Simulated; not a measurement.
# From PBEsol to G0W0: PdS2 (layers cut from the bulk crystal), part 2 of 2

Wanted: the fundamental gap of PdS2 (layers cut from the bulk crystal) with a many-body correction, and what it costs.

PBEsol, then G0W0 on it, plane waves, PAW. Known limits of the many-body steps: not at the basis limit; coarse mesh for a sheet; no spin polarisation; d states lean on the start; no spin-orbit coupling.

So far. Step 3 (The PBEsol band structure): The gap is indirect, with the least direct gap 0.54 eV higher.

## 4. The quasiparticle correction

Now the one-shot GW correction: screening in the RPA, then the self-energy of the levels asked for.

This step: G0W0 on PBEsol, plane waves, PAW.

Input file input.yaml:

```yaml
crystal:
  lattice:
    - [5.3959831651, 0.0, 0.0]
    - [0.0, 5.4861408946, 0.0]
    - [0.0, 0.0, 32.8]
  atoms:
    - { symbol: S, position: [0.3947201669, 0.8880918324, 0.4267730132] }
    - { symbol: S, position: [0.1052798331, 0.3880918324, 0.4267730132] }
    - { symbol: Pd, position: [0.4953912482, 0.5017520387, 0.4485558167] }
    - { symbol: Pd, position: [0.0046087518, 0.0017520387, 0.4485558167] }
    - { symbol: S, position: [0.6043545363, 0.1101561289, 0.4655518103] }
    - { symbol: S, position: [0.8956454637, 0.6101561289, 0.4655518103] }
    - { symbol: S, position: [0.1043545363, 0.1101561289, 0.5344481897] }
    - { symbol: S, position: [0.3956454637, 0.6101561289, 0.5344481897] }
    - { symbol: Pd, position: [0.5046087518, 0.0017520387, 0.5514441833] }
    - { symbol: Pd, position: [-0.0046087518, 0.5017520387, 0.5514441833] }
    - { symbol: S, position: [0.6052798331, 0.3880918324, 0.5732269868] }
    - { symbol: S, position: [0.8947201669, 0.8880918324, 0.5732269868] }
  periodic: [true, true, false]
kpoints:
  mp_grid: { grid: [2, 2, 1] }
hamiltonian:
  xc: pbesol
scf:
  occupations: { method: fixed }
  convergence: { dr2_threshold: 1.0e-10 }
gw:
  n_empty_bands: 779
  ecut_chi: 50.0
  qp_bands: [v4, c4]
  qp_kpoints: band_edges
  screening: { model: contour_deformation }
```

Launch:

```
$ dft run input.yaml --threads 4 --pin off --max-ram 17510MiB --backend cpu --events-out ev --progress --plain --runs-dir out
```

Numbers of over 12 decimals in the logs are rounded to 6 here.

Output:

```text
[...]
Crystal: 12 atoms, lattice volume = 970.982 Å³
Basis set: ecut = 420 eV, 18917 PW (Γ)
Bands: 72, of which v1, the nominal top of the filled ones, is band 60 counted from 1 (59 counted from 0)
Symmetry: 4 space group operations
[...]
k-points: 4
[...]
SCF iter   1: F=—  HF=-34709.177928 eV  |F-HF|=—  |Δ(HF+E_count)|=         —  Δρ=4.60e-3  dr2=1.91e-1  ethr=1.77e-3  ⟨swp⟩=7.5  Hψ=1563  notcnv=0  defer=36
[...]
SCF iter  11: F=-34709.134425 eV  HF=-34709.134425 eV  |F-HF|=5.53e-10  |Δ(HF+E_count)|=  4.95e-10  Δρ=5.60e-8  dr2=3.07e-11  ethr=1.00e-12  ⟨swp⟩=28.0  Hψ=1768  notcnv=0
SCF 1 converged in 11 iterations: F = -34709.134425 eV  dr2 = 3.07e-11
[...]
G₀W₀ screening: q 1/4
[... further progress lines ...]
SCF converged after 11 iterations
Free energy (F): -34709.134425 eV
[...]
Internal energy: -34709.134425 eV  (E = F + TS)
E sigma→0 (E₀):  -34709.134425 eV
Fermi energy:    -5.120138 eV
[...]
--- Band table (eV) ---
  k-point 0: bands = [... 56 lower, -6.4497, -6.1057, -6.0521, -5.1201, -3.7246, -3.7090, -3.4959, -3.1236, ... 8 higher]
  k-point 1: bands = [... 56 lower, -5.8963, -5.8963, -5.7452, -5.7452, -3.9374, -3.9374, -3.9177, -3.9177, ... 8 higher]
  k-point 2: bands = [... 56 lower, -5.8468, -5.8468, -5.5791, -5.5791, -4.1132, -4.1132, -4.0111, -4.0111, ... 8 higher]
  k-point 3: bands = [... 56 lower, -6.1225, -6.1225, -6.1225, -6.1225, -4.4825, -4.4825, -4.4825, -4.4825, ... 8 higher]
  ° read free of the cell's end (the report's vacuum.weakly_bound_levels)
--- G₀W₀: contour deformation, 7 samples at zero and on the imaginary axis and 1 off it, 4 q-points, 779 empty bands' worth ---
  eigenvalues of the whole cell's RPA ε∞ on this k-mesh (on a slab, of 1 + 4πα/V) = 1.1854, 5.4613, 6.1228; static W/v taken at q = 0 is 0.373296
  bands read: the sum over 839 bands ends inside a degenerate multiplet in 3 slots, whose members it reads at an even weight; the widest, k=3: bands 837 to 840 (counted from 1) at 3/4 each
  gw.qp_kpoints: band_edges: 4 of 4 stored k-points solved, in 1 pass; an edge of the gap read off the rows below is read off those points alone
    ik  band        ε_KS         Σx   Σc(E_QP)       V_xc       Z   E_QP_lin       E_QP  E_QP is
     0    57     -6.4497   -25.6458     3.8456   -21.8901  0.6615    -6.3604    -6.3598  root
     0    58     -6.1057   -26.2637     3.5825   -22.8137  0.6795    -5.9741    -5.9733  root
     0    59     -6.0521   -27.0868     3.6481   -23.6006  0.6781    -5.8916    -5.8903  root
     0    60     -5.1201   -23.3665     2.9837   -20.4959  0.6948    -5.0076    -5.0071  root
     0    61     -3.7246   -17.3150    -2.8670   -20.8916  0.6958    -2.9757    -3.0150  root
     0    62     -3.7090   -18.9484    -2.6198   -22.2899  0.6934    -2.9488    -2.9873  root
     0    63     -3.4959    -9.8189    -4.2118   -14.7351  0.6969    -2.7633    -2.7915  root
     0    64     -3.1236   -11.3094    -3.8985   -15.8874  0.7016    -2.4199    -2.4441  root
     1    57     -5.8963   -23.8691     3.1969   -20.7857  0.6825    -5.7831    -5.7828  root
     1    58     -5.8963   -23.8691     3.1969   -20.7857  0.6825    -5.7831    -5.7828  root
     1    59     -5.7452   -22.4195     2.9502   -19.5521  0.6935    -5.6627    -5.6623  root
     1    60     -5.7452   -22.4195     2.9502   -19.5521  0.6935    -5.6627    -5.6623  root
     1    61     -3.9374   -16.1693    -3.2206   -20.1436  0.6918    -3.1520    -3.1837  root
     1    62     -3.9374   -16.1693    -3.2206   -20.1436  0.6918    -3.1520    -3.1837  root
     1    63     -3.9177   -17.3819    -3.1260   -21.2943  0.6894    -3.0970    -3.1313  root
     1    64     -3.9177   -17.3819    -3.1260   -21.2943  0.6894    -3.0970    -3.1313  root
     2    57     -5.8468   -23.7448     3.2100   -20.6279  0.6849    -5.7539    -5.7537  root
     2    58     -5.8468   -23.7448     3.2100   -20.6279  0.6849    -5.7539    -5.7537  root
     2    59     -5.5791   -23.5533     3.0385   -20.6370  0.6927    -5.4575    -5.4569  root
     2    60     -5.5791   -23.5533     3.0385   -20.6370  0.6927    -5.4575    -5.4569  root
     2    61     -4.1132   -15.9366    -3.1801   -19.8736  0.6958    -3.3213    -3.3564  root
     2    62     -4.1132   -15.9366    -3.1801   -19.8736  0.6958    -3.3213    -3.3564  root
     2    63     -4.0111   -15.6220    -3.1026   -19.4488  0.6945    -3.2553    -3.2870  root
     2    64     -4.0111   -15.6220    -3.1026   -19.4488  0.6945    -3.2553    -3.2870  root
     3    57     -6.1225   -22.7372     3.2364   -19.5618  0.6788    -6.0619    -6.0615  root
     3    58     -6.1225   -22.7372     3.2364   -19.5618  0.6788    -6.0619    -6.0615  root
     3    59     -6.1225   -22.7372     3.2364   -19.5618  0.6788    -6.0619    -6.0615  root
     3    60     -6.1225   -22.7372     3.2364   -19.5618  0.6788    -6.0619    -6.0615  root
     3    61     -4.4825   -19.6525    -2.8772   -23.4071  0.6926    -3.5606    -3.6051  root
     3    62     -4.4825   -19.6525    -2.8772   -23.4071  0.6926    -3.5606    -3.6051  root
     3    63     -4.4825   -19.6525    -2.8772   -23.4071  0.6926    -3.5606    -3.6051  root
     3    64     -4.4825   -19.6525    -2.8772   -23.4071  0.6926    -3.5606    -3.6051  root
```

Wall time 7.7 min (4 threads of Arm Neoverse V1, shared host); peak memory 12 GiB.

Numbers from this step:

```yaml
bands_summed: 839
plane_waves_in_the_screening_matrix: 753
q_points_in_the_mesh: 4
g0w0_gap_on_the_mesh: 1.402 eV
k_of_the_valence_top: 0, 0, 0
k_of_the_conduction_bottom: -0.5, -0.5, 0
starting_gap_on_the_mesh: 0.6376 eV
z_at_the_valence_top: 0.6948
z_at_the_conduction_bottom: 0.6926
least_direct_g0w0_gap_on_the_computed_points: 1.992 eV
```

The gap on the mesh goes from 0.64 eV to 1.40 eV, a correction of +0.76 eV. Between the two edge states, bare exchange in place of the xc potential would open the gap by 6.63 eV, and correlation takes back 5.86 eV.

Limits: finite bands, cutoff and mesh; coarse mesh for a sheet; no spin polarisation; d states lean on the start; no spin-orbit coupling. v1 is the top filled band, c1 the lowest empty one. Levels before and after the correction, in eV, zero at the valence-band top of each column:

```
           conduction bottom  valence top
Kohn-Sham               0.64         0.00
     G0W0               1.40         0.00
```

```
                         level  occupation  energy (eV)
Kohn-Sham                 Γ v3           2       -0.986
Kohn-Sham                 Γ v2           2       -0.932
Kohn-Sham                 Γ v1           2        0.000
Kohn-Sham                 Γ c1           0        1.396
Kohn-Sham                 Γ c2           0        1.411
Kohn-Sham                 Γ c3           0        1.624
Kohn-Sham  (-0.5 -0.5 0) v3-v1           2       -1.002
Kohn-Sham  (-0.5 -0.5 0) c1-c3           0        0.638
     G0W0                 Γ v3           2       -0.966
     G0W0                 Γ v2           2       -0.883
     G0W0                 Γ v1           2        0.000
     G0W0                 Γ c1           0        1.992
     G0W0                 Γ c2           0        2.020
     G0W0                 Γ c3           0        2.216
     G0W0  (-0.5 -0.5 0) v3-v1           2       -1.054
     G0W0  (-0.5 -0.5 0) c1-c3           0        1.402
```

The parts of the quasiparticle energy at the two band edges (eV; QP = start + Σx + Σc − Vxc):

```
 run               edge  start      Σx     Σc     Vxc     Z     QP
G0W0        valence top  -5.12  -23.37   2.98  -20.50  0.69  -5.01
G0W0  conduction bottom  -4.48  -19.65  -2.88  -23.41  0.69  -3.61
```

The mesh misses an edge: the PBEsol gap is 0.64 eV on it and 0.62 eV over path and its own mesh together. Taking the shift of +0.76 eV as rigid gives 1.39 eV for the zone.

## 5. What came out

```
PBEsol gap                           : 0.62 eV, indirect
G0W0 gap on the mesh                 : 1.40 eV, from k = Γ to k = (-0.500, -0.500, 0.000)
G0W0 gap over the zone (rigid shift) : 1.39 eV
GW settings                          : 2×2×1 mesh, 779 empty bands, screening to 50 eV
known limits                         : not at the basis limit; coarse mesh for a sheet; no spin polarisation; d states lean on the start; no spin-orbit coupling
```

**Reading.** G0W0 changes the gap by +0.76 eV, from 0.64 eV to 1.40 eV on the mesh: the valence edge shifts by +0.11 eV and the conduction edge by +0.88 eV on the run's own scale; in a sheet such absolute shifts are far from their band limit. Z is 0.69 and 0.69 at the edges. The GW step took 7.7 min, about 7.1 times the 66 s of the PBEsol step. The run is at finite bands, cutoff and mesh; with a second rung (386 bands and 28 eV gave 1.44 eV, 839 bands and 50 eV 1.40 eV), a line in one over the bands estimates the limit at 1.37 eV on this mesh. Mesh or cutoff lie under what a gap needs, so these runs test behaviour and cost; their gaps are not to be quoted. The mesh in the plane is coarse for a sheet; gap and any exciton binding can still move on denser ones. The runs have no spin polarisation. For a closed low-spin shell that is the natural state; where a d or f shell is open it is a constraint, and the gap is then not the crystal's own. With d states at the gap, one-shot GW leans hard on its start. The many-body steps are scalar-relativistic: spin-orbit coupling is not in them.

[Paths, hosts, dates, memory and timing lines, banners, echoed tables and standing remarks are left out of the program output.]

[Logs are printed without paths, hosts, clocks, repeated set-up lines and the standing remarks that a program may print on its own settings, such as how far it seeks lower states.]

[Runs of the session that timed out or met a known fault of the program may be left out.]

[Cells called generated may have been cut or substituted from an entry of the Crystallography Open Database or the Materials Project.]

[Hosts, paths, dates, database ids (printed as entryN), source tags and the programs' standing remarks are cut or masked in the printed files.]
